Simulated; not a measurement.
# Ti (P6_3/mmc, 2 atoms in the cell): in-plane stress against strain, fitted and tested on a withheld row

System: Ti (P6_3/mmc, 2 atoms in the cell), 2 Ti in the cell. From the study “Ti (P6_3/mmc, 2 atoms in the cell): modes against biaxial strain in the (0001) plane, that of a and b”.

Method: DFT LDA, scalar-relativistic, plane waves, PAW; PAW set soft_1. Settings shared by all rows: cutoff 420 eV. The PAW files were made for PBE; the program adapts parts of them to the functional of the run, but their partial waves stay those of PBE, an approximation that was not tested in this session. Only the zone centre was solved, so an instability at another wavevector cannot show here.

Stress is positive in compression; energies are extrapolated to zero smearing, and E0 is that at rest; the edges not held and the atoms are relaxed in each cell; all runs use 18×18×12 k points and Methfessel-Paxton smearing of 0.2 eV.

The table, with one value held back:

| strain (%) | in-plane stress (GPa) |
| --- | --- |
| -4 | 7.95 |
| -3 | 6.17 |
| -2 | 4.15 |
| -1 | 2.06 |
| 0 | 0.00 |
| 1 | ? |
| 2 | -3.91 |
| 3 | -5.68 |
| 4 | -7.21 |

Q: Fit the rows given and predict the in-plane stress at strain = 1 %.

**Law.** Hooke's law makes the stress proportional to the strain at first, and higher-order elasticity bends the line, so a cubic is fitted; stress is positive in compression. In symbols, σ = c0 + c1 x + c2 x² + c3 x³, x in %, with in-plane stress in GPa.

**Fit.** Least squares on 8 rows gives c0 = 0.013924, c1 = -2.0604, c2 = 0.023194 and c3 = 0.010225.

| strain (%) | computed | fit | computed − fit |
| --- | --- | --- | --- |
| -4 | 7.95 | 7.972 | -0.022 |
| -3 | 6.17 | 6.128 | 0.042 |
| -2 | 4.15 | 4.146 | 0.004 |
| -1 | 2.06 | 2.087 | -0.027 |
| 0 | 0.00 | 0.014 | -0.014 |
| 2 | -3.91 | -3.932 | 0.022 |
| 3 | -5.68 | -5.682 | 0.002 |
| 4 | -7.21 | -7.202 | -0.008 |

The slope at zero strain gives a biaxial modulus of −100 c1 = 206 GPa in the (0001) plane, that of a and b.

**Prediction.** At strain = 1 % the law predicts -2.013 GPa. The computed value is -1.99 GPa, 0.023 above the prediction (1.1 % of it). The row lies between fitted rows, so this is an interpolation. The miss is about equal to the rms residual of the fit, 0.022.

Wall times in the study that this comes from, which may hold more runs than are used here (LDA, Ti, 2 atoms, cutoff 420 eV), all on 4 threads of Intel Xeon at 2.50GHz (Skylake/Cascade Lake), shared host:

| run | k-mesh | runs | wall time |
| --- | --- | --- | --- |
| cell relaxation | 9×9×4 | 1 | 6.7 s |
| cell relaxation | 18×18×10 | 1 | 19 s |
| cell relaxation | 18×18×12 | 9 | 15 to 21 s each |
| DFPT phonons | 18×18×12 | 9 | 52 to 63 s each |

[Hosts, paths, dates, database ids (printed as entryN), source tags and the programs' standing remarks are cut or masked in the printed files.]
